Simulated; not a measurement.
**The self-interstitial Li_i (8-fold void) in Li2O (Fm-3m) at charge −1**

How does the lattice of Li2O (Fm-3m) respond to Li_i (8-fold void) at charge −1, and which states lie at the filling edge? The model is a cell of 81 host atoms with 1 Li put in.

Calculated with an electronic-structure code; plane-wave PAW DFT, PBEsol and r2SCAN; relaxation and single points of a defect supercell at fixed charge in a uniform background.

## Step 1: The starting structure

The cell holds 82 atoms: 55 Li and 27 O. Cell: a = 9.712 Å, b = 9.712 Å, c = 9.712 Å, α = 60.0°, β = 60.0°, γ = 60.0°. It derives from Li2O (space group Fm-3m). Nearest the centre at fractional (0.167, 0.833, 0.833): Li82 at 0.00 Å, Li16 at 1.98 Å, Li53 at 1.98 Å, Li22 at 1.98 Å, Li26 at 1.98 Å, Li20 at 1.98 Å, Li79 at 1.98 Å, Li8 at 1.98 Å. The cell carries charge −1.

The host's dielectric constants go in as inputs: 2.94 for the electrons alone, 7.44 with the ions, from a response run on this crystal (DFPT, PBEsol) at that run's own cell.

The cell's shortest repeat is 9.7 Å.

The total moment is held at 2 μB.

## Step 2: Geometry, PBEsol

Each atom starts 0.05 Å or so off its site in a random direction: a symmetric start keeps its symmetry, and would miss off-centre moves and Jahn–Teller distortions. Forces are taken at one point at (¼, ¼, ¼). The cell holds 1 electron more than the neutral one, with a uniform background that keeps it neutral on the whole. The moment is locked at 2 μB to get this spin state; other moments, where tried, are runs of their own.

qm1_M2.relax/input.yaml

```yaml
crystal:
  lattice:
    - [0.0, 6.86718926, 6.86718926]
    - [6.86718926, 0.0, 6.86718926]
    - [6.86718926, 6.86718926, 0.0]
  atoms:
    - { symbol: Li, position: [0.25, 0.25, 0.25] }
    - { symbol: Li, position: [0.08333333, 0.08333333, 0.08333333] }
    - { symbol: O, position: [0.0, 0.0, 0.0] }
    - { symbol: Li, position: [0.25, 0.25, 0.58333333] }
    - { symbol: Li, position: [0.08333333, 0.08333333, 0.41666667] }
    - { symbol: O, position: [0.0, 0.0, 0.33333333] }
    - { symbol: Li, position: [0.25, 0.25, 0.91666667] }
    - { symbol: Li, position: [0.08333333, 0.08333333, 0.75] }
    - { symbol: O, position: [0.0, 0.0, 0.66666667] }
    - { symbol: Li, position: [0.25, 0.58333333, 0.25] }
    - { symbol: Li, position: [0.08333333, 0.41666667, 0.08333333] }
    - { symbol: O, position: [0.0, 0.33333333, 0.0] }
    - { symbol: Li, position: [0.25, 0.58333333, 0.58333333] }
    - { symbol: Li, position: [0.08333333, 0.41666667, 0.41666667] }
    - { symbol: O, position: [0.0, 0.33333333, 0.33333333] }
    - { symbol: Li, position: [0.25, 0.58333333, 0.91666667] }
    - { symbol: Li, position: [0.08333333, 0.41666667, 0.75] }
    - { symbol: O, position: [0.0, 0.33333333, 0.66666667] }
    - { symbol: Li, position: [0.25, 0.91666667, 0.25] }
    - { symbol: Li, position: [0.08333333, 0.75, 0.08333333] }
    - { symbol: O, position: [0.0, 0.66666667, 0.0] }
    - { symbol: Li, position: [0.25, 0.91666667, 0.58333333] }
    - { symbol: Li, position: [0.08333333, 0.75, 0.41666667] }
    - { symbol: O, position: [0.0, 0.66666667, 0.33333333] }
    - { symbol: Li, position: [0.25, 0.91666667, 0.91666667] }
    - { symbol: Li, position: [0.08333333, 0.75, 0.75] }
    - { symbol: O, position: [0.0, 0.66666667, 0.66666667] }
    - { symbol: Li, position: [0.58333333, 0.25, 0.25] }
    - { symbol: Li, position: [0.41666667, 0.08333333, 0.08333333] }
    - { symbol: O, position: [0.33333333, 0.0, 0.0] }
    - { symbol: Li, position: [0.58333333, 0.25, 0.58333333] }
    - { symbol: Li, position: [0.41666667, 0.08333333, 0.41666667] }
    - { symbol: O, position: [0.33333333, 0.0, 0.33333333] }
    - { symbol: Li, position: [0.58333333, 0.25, 0.91666667] }
    - { symbol: Li, position: [0.41666667, 0.08333333, 0.75] }
    - { symbol: O, position: [0.33333333, 0.0, 0.66666667] }
    - { symbol: Li, position: [0.58333333, 0.58333333, 0.25] }
    - { symbol: Li, position: [0.41666667, 0.41666667, 0.08333333] }
    - { symbol: O, position: [0.33333333, 0.33333333, 0.0] }
    - { symbol: Li, position: [0.58333333, 0.58333333, 0.58333333] }
    - { symbol: Li, position: [0.41666667, 0.41666667, 0.41666667] }
    - { symbol: O, position: [0.33333333, 0.33333333, 0.33333333] }
    - { symbol: Li, position: [0.58333333, 0.58333333, 0.91666667] }
    - { symbol: Li, position: [0.41666667, 0.41666667, 0.75] }
    - { symbol: O, position: [0.33333333, 0.33333333, 0.66666667] }
    - { symbol: Li, position: [0.58333333, 0.91666667, 0.25] }
    - { symbol: Li, position: [0.41666667, 0.75, 0.08333333] }
    - { symbol: O, position: [0.33333333, 0.66666667, 0.0] }
    - { symbol: Li, position: [0.58333333, 0.91666667, 0.58333333] }
    - { symbol: Li, position: [0.41666667, 0.75, 0.41666667] }
    - { symbol: O, position: [0.33333333, 0.66666667, 0.33333333] }
    - { symbol: Li, position: [0.58333333, 0.91666667, 0.91666667] }
    - { symbol: Li, position: [0.41666667, 0.75, 0.75] }
    - { symbol: O, position: [0.33333333, 0.66666667, 0.66666667] }
    - { symbol: Li, position: [0.91666667, 0.25, 0.25] }
    - { symbol: Li, position: [0.75, 0.08333333, 0.08333333] }
    - { symbol: O, position: [0.66666667, 0.0, 0.0] }
    - { symbol: Li, position: [0.91666667, 0.25, 0.58333333] }
    - { symbol: Li, position: [0.75, 0.08333333, 0.41666667] }
    - { symbol: O, position: [0.66666667, 0.0, 0.33333333] }
    - { symbol: Li, position: [0.91666667, 0.25, 0.91666667] }
    - { symbol: Li, position: [0.75, 0.08333333, 0.75] }
    - { symbol: O, position: [0.66666667, 0.0, 0.66666667] }
    - { symbol: Li, position: [0.91666667, 0.58333333, 0.25] }
    - { symbol: Li, position: [0.75, 0.41666667, 0.08333333] }
    - { symbol: O, position: [0.66666667, 0.33333333, 0.0] }
    - { symbol: Li, position: [0.91666667, 0.58333333, 0.58333333] }
    - { symbol: Li, position: [0.75, 0.41666667, 0.41666667] }
    - { symbol: O, position: [0.66666667, 0.33333333, 0.33333333] }
    - { symbol: Li, position: [0.91666667, 0.58333333, 0.91666667] }
    - { symbol: Li, position: [0.75, 0.41666667, 0.75] }
    - { symbol: O, position: [0.66666667, 0.33333333, 0.66666667] }
    - { symbol: Li, position: [0.91666667, 0.91666667, 0.25] }
    - { symbol: Li, position: [0.75, 0.75, 0.08333333] }
    - { symbol: O, position: [0.66666667, 0.66666667, 0.0] }
    - { symbol: Li, position: [0.91666667, 0.91666667, 0.58333333] }
    - { symbol: Li, position: [0.75, 0.75, 0.41666667] }
    - { symbol: O, position: [0.66666667, 0.66666667, 0.33333333] }
    - { symbol: Li, position: [0.91666667, 0.91666667, 0.91666667] }
    - { symbol: Li, position: [0.75, 0.75, 0.75] }
    - { symbol: O, position: [0.66666667, 0.66666667, 0.66666667] }
    - { symbol: Li, position: [0.166667, 0.833333, 0.833333] }
  host:
    repeats: [3, 3, 3]
    atoms:
      - { symbol: Li, position: [0.75, 0.75, 0.75] }
      - { symbol: Li, position: [0.25, 0.25, 0.25] }
      - { symbol: O, position: [0.0, 0.0, 0.0] }
total_charge: -1
basis:
  ecutwfc: 420
  xc_grid: 2
hamiltonian:
  xc: pbesol
  pseudopotentials: { kind: paw, paw: { folder: soft_1 }, xc_functional: pbe }
kpoints:
  mp_grid: { grid: [1, 1, 1], shift: [0.25, 0.25, 0.25] }
magnetization:
  spin_polarized: true
  initial_magnetization: 2
  spin_locking: { lock_magnetization: hard }
scf:
  occupations: { method: fixed }
  max_iter: 60
output:
  forces: true
  charged_corrections:
    epsilon: 2.94
    static_epsilon: 7.44
    defect_position: [0.166667, 0.833333, 0.833333]
relax:
  f_tol: 0.02
  max_steps: 80
  random_displacement: { amplitude: 0.05, seed: 912 }
checkpoint:
  write: "../qm1_M2.relax.run"
  compress: false
  write_wavefunctions: true
  write_every: 100000
```

The run is started by

```
$ dft run input.yaml --threads 4 --pin off --max-ram 7536MiB --backend cpu --events-out ev --progress --plain --runs-dir out
```

Numbers of over 12 decimals in the logs are rounded to 6 here.

The log of the run:

```text
[... repeated set-up lines and file paths are left out, and long positions are rounded to six places ...]
Engine: dft, aarch64-unknown-linux-gnu
Pseudopotentials: kind: paw
Pseudopotential: Li, paw, valence charge 3, recommended cutoff 420 eV (normal), soft_1/Li.paw
Pseudopotential: O, paw, valence charge 6, recommended cutoff 420 eV (normal), soft_1/O.paw
Functional definition: PBEsol
  exchange = pbesol_x
  correlation = pbesol_c
Crystal: 82 atoms, lattice volume = 647.690 Å³
Basis set: ecut = 420 eV, 12627 PW (Γ), exchange–correlation on 144×144×144 points (8 copies of the dense FFT grid, shifted against one another)
Bands: 247, of which v1, the nominal top of the filled ones, is band 164 counted from 1 (163 counted from 0)
Symmetry: 1 space group operations
k-points: 1
Non-local potential: Li, projectors of the file, l = 0: 3, l = 1: 2, l = 2: 1
Non-local potential: O, projectors of the file, l = 0: 2, l = 1: 2, l = 2: 1
PAW form: soft (Blöchl's): semilocal exchange-correlation on the pseudo side does not see the compensation charge
PAW frozen core: O, regenerated for the run's functional, and the local potential with it (the file was generated under x = pbe(κ = 0.804, μ = 0.219515), c = pbe(β = 0.066725))
PAW one-centre angular grid: Li, 110 points (default); XC on 64 Gauss nodes
PAW one-centre angular grid: O, 110 points (default); XC on 64 Gauss nodes
Initial density: superposition of atomic densities (chi_scale 0.1, normalization cell, long waves kept (reshape's long-wave potential 0.20 eV rms))
Starting moments: Σ|m| = 2 μB on 82 of 82 sites
Initial wavefunctions: pseudopotential atomic-orbital guess
Functional: x = pbesol(κ = 0.804, μ = 0.123457), c = pbesol(β = 0.046)
SCF iter   1: F=—  HF=-26374.714145 eV  |F-HF|=—  |Δ(HF+E_count)|=         —  Δρ=2.88e-2 (↑2.47e-2 ↓2.88e-2)  dr2=1.46e1  dr2_m=1.09e-1  M=2.000 μB ∫|m|=2.001 μB  β_m=0.30  ethr=3.10e-3  ⟨swp⟩=4.0  Hψ=1678  notcnv=0  defer=150
preconditioner: auto → Resta (q_TF=auto, 2.436 Å⁻¹)  ε∞=3.0  [insulator: Δε(μ)=0.045 eV  Ē_g=14.636 eV  n_scr=168 (ndim 8)  ℏωp=20.9 eV  f_vac=0.000  ε∞_Penn≈3.0]
spin=Collinear: Resta preconditioning applied to the charge; magnetization (m = ρ↑ − ρ↓) channel mixes plain (no charge-response kernel on spin).
SCF iter   2: F=—  HF=-26373.420545 eV  |F-HF|=—  |Δ(HF+E_count)|=    1.29e0  Δρ=1.95e-2 (↑1.57e-2 ↓1.95e-2)  dr2=6.00e0  dr2_m=4.09e-2  M=2.000 μB ∫|m|=2.004 μB  β_m=0.55  ethr=3.10e-3  ⟨swp⟩=2.0  Hψ=522  notcnv=0  defer=154
SCF iter   3: F=—  HF=-26374.745774 eV  |F-HF|=—  |Δ(HF+E_count)|=    1.33e0  Δρ=7.15e-3 (↑6.67e-3 ↓7.15e-3)  dr2=8.30e-1  dr2_m=5.02e-3  M=2.000 μB ∫|m|=2.054 μB  β_m=0.59  ethr=1.83e-3  ⟨swp⟩=2.0  Hψ=431  notcnv=0  defer=160
SCF iter   4: F=—  HF=-26374.837434 eV  |F-HF|=—  |Δ(HF+E_count)|=   9.17e-2  Δρ=1.39e-3 (↑1.25e-3 ↓1.39e-3)  dr2=5.12e-2  dr2_m=1.11e-3  M=2.000 μB ∫|m|=2.124 μB  β_m=0.63  ethr=2.53e-4  ⟨swp⟩=3.0  Hψ=734  notcnv=0  defer=160
SCF iter   5: F=—  HF=-26374.850165 eV  |F-HF|=—  |Δ(HF+E_count)|=   1.27e-2  Δρ=7.68e-4 (↑7.68e-4 ↓6.53e-4)  dr2=1.05e-2  dr2_m=4.73e-4  M=2.000 μB ∫|m|=2.156 μB  β_m=0.76  ethr=1.56e-5  ⟨swp⟩=2.0  Hψ=562  notcnv=0  defer=162
SCF iter   6: F=—  HF=-26374.857040 eV  |F-HF|=—  |Δ(HF+E_count)|=   6.87e-3  Δρ=6.43e-4 (↑6.43e-4 ↓4.17e-4)  dr2=7.92e-3  dr2_m=1.90e-4  M=2.000 μB ∫|m|=2.173 μB  β_m=0.63  ethr=3.21e-6  ⟨swp⟩=2.5  Hψ=564  notcnv=0  defer=162
SCF iter   7: F=—  HF=-26374.856963 eV  |F-HF|=—  |Δ(HF+E_count)|=   7.64e-5  Δρ=8.92e-5 (↑8.92e-5 ↓8.59e-5)  dr2=1.45e-4  dr2_m=1.04e-5  M=2.000 μB ∫|m|=2.177 μB  β_m=0.76  ethr=2.41e-6  ⟨swp⟩=2.5  Hψ=707  notcnv=0  defer=159
SCF iter   8: F=—  HF=-26374.857070 eV  |F-HF|=—  |Δ(HF+E_count)|=   1.07e-4  Δρ=6.98e-5 (↑6.98e-5 ↓6.06e-5)  dr2=1.08e-4  dr2_m=2.66e-6  M=2.000 μB ∫|m|=2.180 μB  β_m=0.67  ethr=4.42e-8  ⟨swp⟩=2.0  Hψ=668  notcnv=0  defer=162
SCF iter   9: F=—  HF=-26374.857061 eV  |F-HF|=—  |Δ(HF+E_count)|=   9.43e-6  Δρ=1.77e-5 (↑1.77e-5 ↓1.20e-5)  dr2=6.24e-6  dr2_m=3.67e-7  M=2.000 μB ∫|m|=2.180 μB  β_m=0.78  ethr=3.05e-9  ⟨swp⟩=2.0  Hψ=1100  notcnv=0
SCF iter  10: F=-26374.857061 eV  HF=-26374.857061 eV  |F-HF|=1.20e-7  |Δ(HF+E_count)|=   2.02e-7  Δρ=5.23e-6 (↑5.23e-6 ↓4.78e-6)  dr2=8.30e-7  dr2_m=3.11e-8  M=2.000 μB ∫|m|=2.181 μB  ethr=1.90e-9  ⟨swp⟩=3.0  Hψ=834  notcnv=0
SCF 1 converged in 10 iterations: F = -26374.857061 eV  dr2 = 8.30e-7
  greatest PAW one-centre occupation: 1.000 electrons in one spin orbital (limit 2), on the Li atom at site 21 (counted from 0), in its partial waves of l = 0
relax step   1: F+E_penalty+E_count = -26374.85706082 eV  Δ(F+E_penalty+E_count) = +0.000e0 eV  max|allowed force component| = 2.117e0 eV/Å  Δτ_max = 0.0000 Å  (10 SCF iters, dr2 threshold 1.00e-5 eV, accepted)
[... the SCF cycles and remarks between the steps are left out from here to the last step ...]
relax step   2: F+E_penalty+E_count = -26376.67320066 eV  Δ(F+E_penalty+E_count) = -1.816e0 eV  max|allowed force component| = 1.252e0 eV/Å  Δτ_max = 0.0928 Å  (12 SCF iters, dr2 threshold 1.00e-4 eV, accepted)
relax step   3: F+E_penalty+E_count = -26377.45781586 eV  Δ(F+E_penalty+E_count) = -7.846e-1 eV  max|allowed force component| = 1.275e-1 eV/Å  Δτ_max = 0.1000 Å  (7 SCF iters, dr2 threshold 9.80e-5 eV, accepted)
relax step   4: F+E_penalty+E_count = -26377.45439619 eV  Δ(F+E_penalty+E_count) = +3.420e-3 eV  max|allowed force component| = 2.389e-1 eV/Å  Δτ_max = 0.0312 Å  (10 SCF iters, dr2 threshold 1.02e-6 eV, rejected (line search))
relax step   5: F+E_penalty+E_count = -26377.48340394 eV  Δ(F+E_penalty+E_count) = -2.559e-2 eV  max|allowed force component| = 2.559e-2 eV/Å  Δτ_max = 0.0153 Å  (10 SCF iters, accepted)
relax step   6: F+E_penalty+E_count = -26377.48493130 eV  Δ(F+E_penalty+E_count) = -1.527e-3 eV  max|allowed force component| = 2.502e-2 eV/Å  Δτ_max = 0.0052 Å  (8 SCF iters, accepted)
relax step   7: F+E_penalty+E_count = -26377.48491826 eV  Δ(F+E_penalty+E_count) = +1.304e-5 eV  max|allowed force component| = 3.062e-2 eV/Å  Δτ_max = 0.0122 Å  (8 SCF iters, rejected (line search))
relax step   8: F+E_penalty+E_count = -26377.48589335 eV  Δ(F+E_penalty+E_count) = -9.621e-4 eV  max|allowed force component| = 1.026e-2 eV/Å  Δτ_max = 0.0059 Å  (8 SCF iters, accepted)
SCF iter   1: F=—  HF=-26377.485932 eV  |F-HF|=—  |Δ(HF+E_count)|=         —  Δρ=4.96e-4 (↑4.96e-4 ↓2.18e-4)  dr2=6.75e-3  dr2_m=3.13e-4  M=2.000 μB ∫|m|=2.245 μB  β_m=0.30  ethr=2.19e-6  ⟨swp⟩=4.5  Hψ=841  notcnv=0  defer=162
SCF iter   2: F=—  HF=-26377.485769 eV  |F-HF|=—  |Δ(HF+E_count)|=   1.63e-4  Δρ=3.36e-4 (↑3.36e-4 ↓1.52e-4)  dr2=3.16e-3  dr2_m=1.47e-4  M=2.000 μB ∫|m|=2.245 μB  β_m=0.60  ethr=2.06e-6  ⟨swp⟩=1.5  Hψ=511  notcnv=0  defer=160
SCF iter   3: F=—  HF=-26377.485756 eV  |F-HF|=—  |Δ(HF+E_count)|=   1.34e-5  Δρ=1.26e-4 (↑1.26e-4 ↓1.12e-4)  dr2=4.70e-4  dr2_m=8.18e-6  M=2.000 μB ∫|m|=2.244 μB  β_m=0.57  ethr=9.62e-7  ⟨swp⟩=2.5  Hψ=502  notcnv=0  defer=160
SCF iter   4: F=—  HF=-26377.485693 eV  |F-HF|=—  |Δ(HF+E_count)|=   6.27e-5  Δρ=3.55e-5 (↑3.55e-5 ↓3.50e-5)  dr2=2.79e-5  dr2_m=2.25e-6  M=2.000 μB ∫|m|=2.243 μB  β_m=0.75  ethr=1.43e-7  ⟨swp⟩=2.0  Hψ=509  notcnv=0  defer=158
SCF iter   5: F=—  HF=-26377.486342 eV  |F-HF|=—  |Δ(HF+E_count)|=   6.49e-4  Δρ=1.14e-5 (↑1.14e-5 ↓1.06e-5)  dr2=2.76e-6  dr2_m=1.84e-7  M=2.000 μB ∫|m|=2.243 μB  β_m=0.73  ethr=8.50e-9  ⟨swp⟩=2.0  Hψ=581  notcnv=0  defer=157
SCF iter   6: F=—  HF=-26377.486343 eV  |F-HF|=—  |Δ(HF+E_count)|=   7.02e-7  Δρ=7.07e-6 (↑7.07e-6 ↓5.45e-6)  dr2=9.82e-7  dr2_m=4.89e-8  M=2.000 μB ∫|m|=2.243 μB  β_m=0.66  ethr=8.42e-10  ⟨swp⟩=2.0  Hψ=555  notcnv=0  defer=157
iter 7 did not close the SCF: its close was put off for a magnetic moment that had not settled (scf_convergence_deferred on its scf_iter line)
SCF iter   7: F=-26377.486343 eV  HF=-26377.486343 eV  |F-HF|=1.51e-9  |Δ(HF+E_count)|=   8.45e-8  Δρ=1.81e-6 (↑1.72e-6 ↓1.81e-6)  dr2=6.16e-8  dr2_m=6.85e-9  M=2.000 μB ∫|m|=2.243 μB  β_m=0.83  ethr=3.05e-11  ⟨swp⟩=2.0  Hψ=1213  notcnv=0
SCF iter   8: F=-26377.486343 eV  HF=-26377.486343 eV  |F-HF|=3.21e-9  |Δ(HF+E_count)|=   2.91e-8  Δρ=5.63e-7 (↑5.63e-7 ↓5.00e-7)  dr2=6.17e-9  dr2_m=2.75e-10  M=2.000 μB ∫|m|=2.243 μB  ethr=1.88e-11  ⟨swp⟩=1.5  Hψ=1073  notcnv=0
SCF 9 converged in 8 iterations: F = -26377.486343 eV  dr2 = 6.17e-9
relax step   9: F+E_penalty+E_count = -26377.48634280 eV  Δ(F+E_penalty+E_count) = -4.494e-4 eV  max|allowed force component| = 1.178e-2 eV/Å  Δτ_max = 0.0062 Å  (8 SCF iters, accepted)
NSCF: frozen V_eff on 1 k-points
the band table was solved once a step of the walk had ended and its energy, with any forces and stress, was formed, with the checks that follow a solve (2393 applications of the Hamiltonian). They found nothing against the state; [...]
SCF converged after 8 iterations
Stability checked in part: among states of this total moment the steps that led to this state did not find it unstable. No probe was made; neither looks for a lower state of another moment (fixed_total_moment; see scf.lower_state_search)
Magnetization: 2.0000 μB (165.0000 up, 163.0000 down)
Absolute magnetization: 2.2525 μB (∫|ρ↑−ρ↓|, with the PAW one-centre terms)
Spin contamination: 0.0064 ħ² per cell (⟨S²⟩ above its minimum at these occupations)
Per-site moments (μB) at R_I (Å): [(0.00502377, 0.811062), (0.00750706, 0.814230), (0.00171384, 0.812937), [... 79 left out ...]
Free energy (F): -26377.486343 eV
Harris-Foulkes:  -26377.486343 eV  (|F-HF|=3.21e-9)
Internal energy: -26377.486343 eV  (E = F + TS)
E sigma→0 (E₀):  -26377.486343 eV
Fermi energy:    8.278038 (↑ 8.278038, ↓ 2.944278) eV
--- Per-component energies (eV) ---
  E_band       = -4661.160545
  E_kinetic    = 5567.244647
  E_local      = -15527.240512  (includes V_loc(G=0)·N_el)
  E_nonlocal   = 371.508932
  E_hartree    = 5091.553605
  E_xc         = -2463.737422
  E_vxc        = -3172.483000  (∫ρ·V_xc dr)
  E_paw        = -5487.992010  (= ΣΔE_a)
  E_vpaw       = -2083.338428  (= ΣTr[D̂ρ^β])
  E_aug_tail   = 0.037088  (compensation charges beyond the density's cutoff)
  E_ewald      = -13929.813446
  E_core_change = 0.952774  (= ΣΔE_core)
  E_smearing   = -0.000000  (= −TS)
  E_closure    = -0.000000  (closes the sum)
  E_deformation_potential = -18.008256  (in the stress; not in F)
  Σ components = -26377.486343   (vs F -26377.486343, Δ=0.00e0)
--- Forces (eV/Å), atoms counted from 1 ---
  atom   1  Li     0.00126657    -0.00236406    -0.00109446
  atom   2  Li     0.00184089    -0.00135897    -0.00441420
  [... 5 atoms left out ...]
  atom   8  Li    -0.00468866    -0.00388578    -0.00276216
  [... 7 atoms left out ...]
  atom  16  Li    -0.00434053     0.00091205    -0.00089181
  [... 3 atoms left out ...]
  atom  20  Li     0.00276924     0.00015929    -0.00124176
  [... 1 atom left out ...]
  atom  22  Li     0.00506465    -0.00098088    -0.00089486
  [... 2 atoms left out ...]
  atom  25  Li     0.00136150     0.00159500     0.00086847
  atom  26  Li     0.00460414    -0.00014467    -0.00037370
  [... 26 atoms left out ...]
  atom  53  Li    -0.00441643    -0.00017799     0.00145009
  atom  54  O     -0.00039670    -0.00633910     0.00246604
  [... 24 atoms left out ...]
  atom  79  Li    -0.00550295    -0.00387876     0.00284295
  [... 2 atoms left out ...]
  atom  82  Li    -0.00073911     0.01177871    -0.00394496
  max |Σ_I F_I| component: 4.58e-6 eV/Å
--- Charged-cell corrections in eV (Makov–Payne, q = -1.000 e, ε = 7.440) ---
  F (periodic)     = -26377.486343  (uncorrected; the corrections below are reported, never added to it)
  E_corr1          = +0.323047  (monopole, q²α_M/2εL)
  F Makov-Payne    = -26377.163295  (F + E_corr1; no measured alignment; for a localised charge, not one spread in a band: unchecked)
  no potential alignment in this run, which stands beside a crystal: run the host's input off dft write-host-input, and read the two finished runs by dft place-levels (neither reads a slab, a wire or a sheet, whose cell leaves a vacuum)
--- Band table (eV) ---
  k-point 0 ↑: bands = ["-40.7184", "-39.2574", "-39.2163", "-39.2060", [... 239 left out ...] "16.1121", "16.1777", "16.2148", "16.2252"]
  k-point 0 ↓: bands = ["-40.7124", "-39.2455", "-39.2053", "-39.1947", [... 239 left out ...] "16.2608", "16.3088", "16.3240", "16.3375"]
--- Relaxed structure (9 steps of the walk, 7 accepted, 0 SCFs on fresh bases) ---
  F+E_penalty+E_count = -26377.48634280 eV   max|allowed force component| = 1.178e-2 eV/Å
  atoms:
    - { symbol: Li, position: [0.249728, 0.249745, 0.250044] }
    - { symbol: Li, position: [0.082960, 0.085111, 0.083926] }
    [... 5 atoms left out ...]
    - { symbol: Li, position: [0.076762, 0.102403, 0.743674] }
    [... 7 atoms left out ...]
    - { symbol: Li, position: [0.257180, 0.565827, 0.921725] }
    [... 3 atoms left out ...]
    - { symbol: Li, position: [0.077719, 0.744202, 0.100624] }
    [... 1 atom left out ...]
    - { symbol: Li, position: [0.256411, 0.922612, 0.564190] }
    [... 2 atoms left out ...]
    - { symbol: Li, position: [0.256136, 0.922493, 0.922282] }
    - { symbol: Li, position: [0.077790, 0.743825, 0.743560] }
    [... 26 atoms left out ...]
    - { symbol: Li, position: [0.434780, 0.742540, 0.744691] }
    - { symbol: O, position: [0.324803, 0.675057, 0.674440] }
    [... 24 atoms left out ...]
    - { symbol: Li, position: [0.898314, 0.923120, 0.923007] }
    [... 2 atoms left out ...]
    - { symbol: Li, position: [0.166073, 0.835373, 0.831368] }
```

Elapsed: 2.4 min, on 4 threads of Arm Neoverse V2, shared host; peak memory 2 GiB; 9.4 min of CPU time.

[end of part 1 of 2]

[Logs are printed without paths, hosts, clocks, repeated set-up lines and the standing remarks that a program may print on its own settings, such as how far it seeks lower states.]

[Hosts, paths, dates, database ids (printed as entryN), source tags and the programs' standing remarks are cut or masked in the printed files.]

[A defect's name tells the site on which it was built; relaxed atoms can leave that site.]

[For some hosts the program warned that the k-mesh of the response run may be too coarse for force constants and the static dielectric constant; such warnings are not shown here.]
